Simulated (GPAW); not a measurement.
# Calculated records

```xyz
3
Lattice="4.140 0.000 0.000 -2.070 3.585 0.000 0.000 0.000 6.880" Properties=species:S:1:pos:R:3 pbc="T T T" subject="Optical response of MgI2" method="DFT, LDA, plane-wave PAW (GPAW data sets), scalar-relativistic, RPA, optical limit (and 2 further levels or steps)" program="GPAW 26.7.0" settings_of_one_run="response mesh 12×12×6, line width 0.1 eV, local field cutoff 30 eV, cutoff 400 eV, RPA kernel" cost="3 runs, 4.4 min in all on 1 thread of Arm Neoverse V2, shared host (the runs of this entry)" notes="The database entry behind the starting cell has ideal inner coordinates that were not refined. Excitons and phonon-assisted transitions are missing; LDA gaps are as a rule too small, which pulls the onset down and ε∞ up. Distinct maxima of Im ε, read by a parabola through the highest points, lie at 5.47 eV (7.1), 5.97 eV (7.3), 6.52 eV (5.9) and 7.09 eV (6.0) for E ∥ x. Spin-orbit coupling is left out although heavy atoms are present." electronic_dielectric_constant_eps_infinity_mean_over_x_y_and_z_by_symmetry_where_fewer_were_run_rpa="4.24" main_peak_of_im_epsilon_first_axis="5.97 eV"
I     2.070    1.195    5.160
I     0.000    2.390    1.720
Mg    0.000    0.000    0.000
```

[Machine, clock and banner lines and Python warnings are left out of the logs.]

[Logs are printed without paths, hosts, clocks, repeated set-up lines and the standing remarks that a program may print on its own settings, such as how far it seeks lower states.]

[Hosts, paths, dates, database ids (printed as entryN), source tags and the programs' standing remarks are cut or masked in the printed files.]
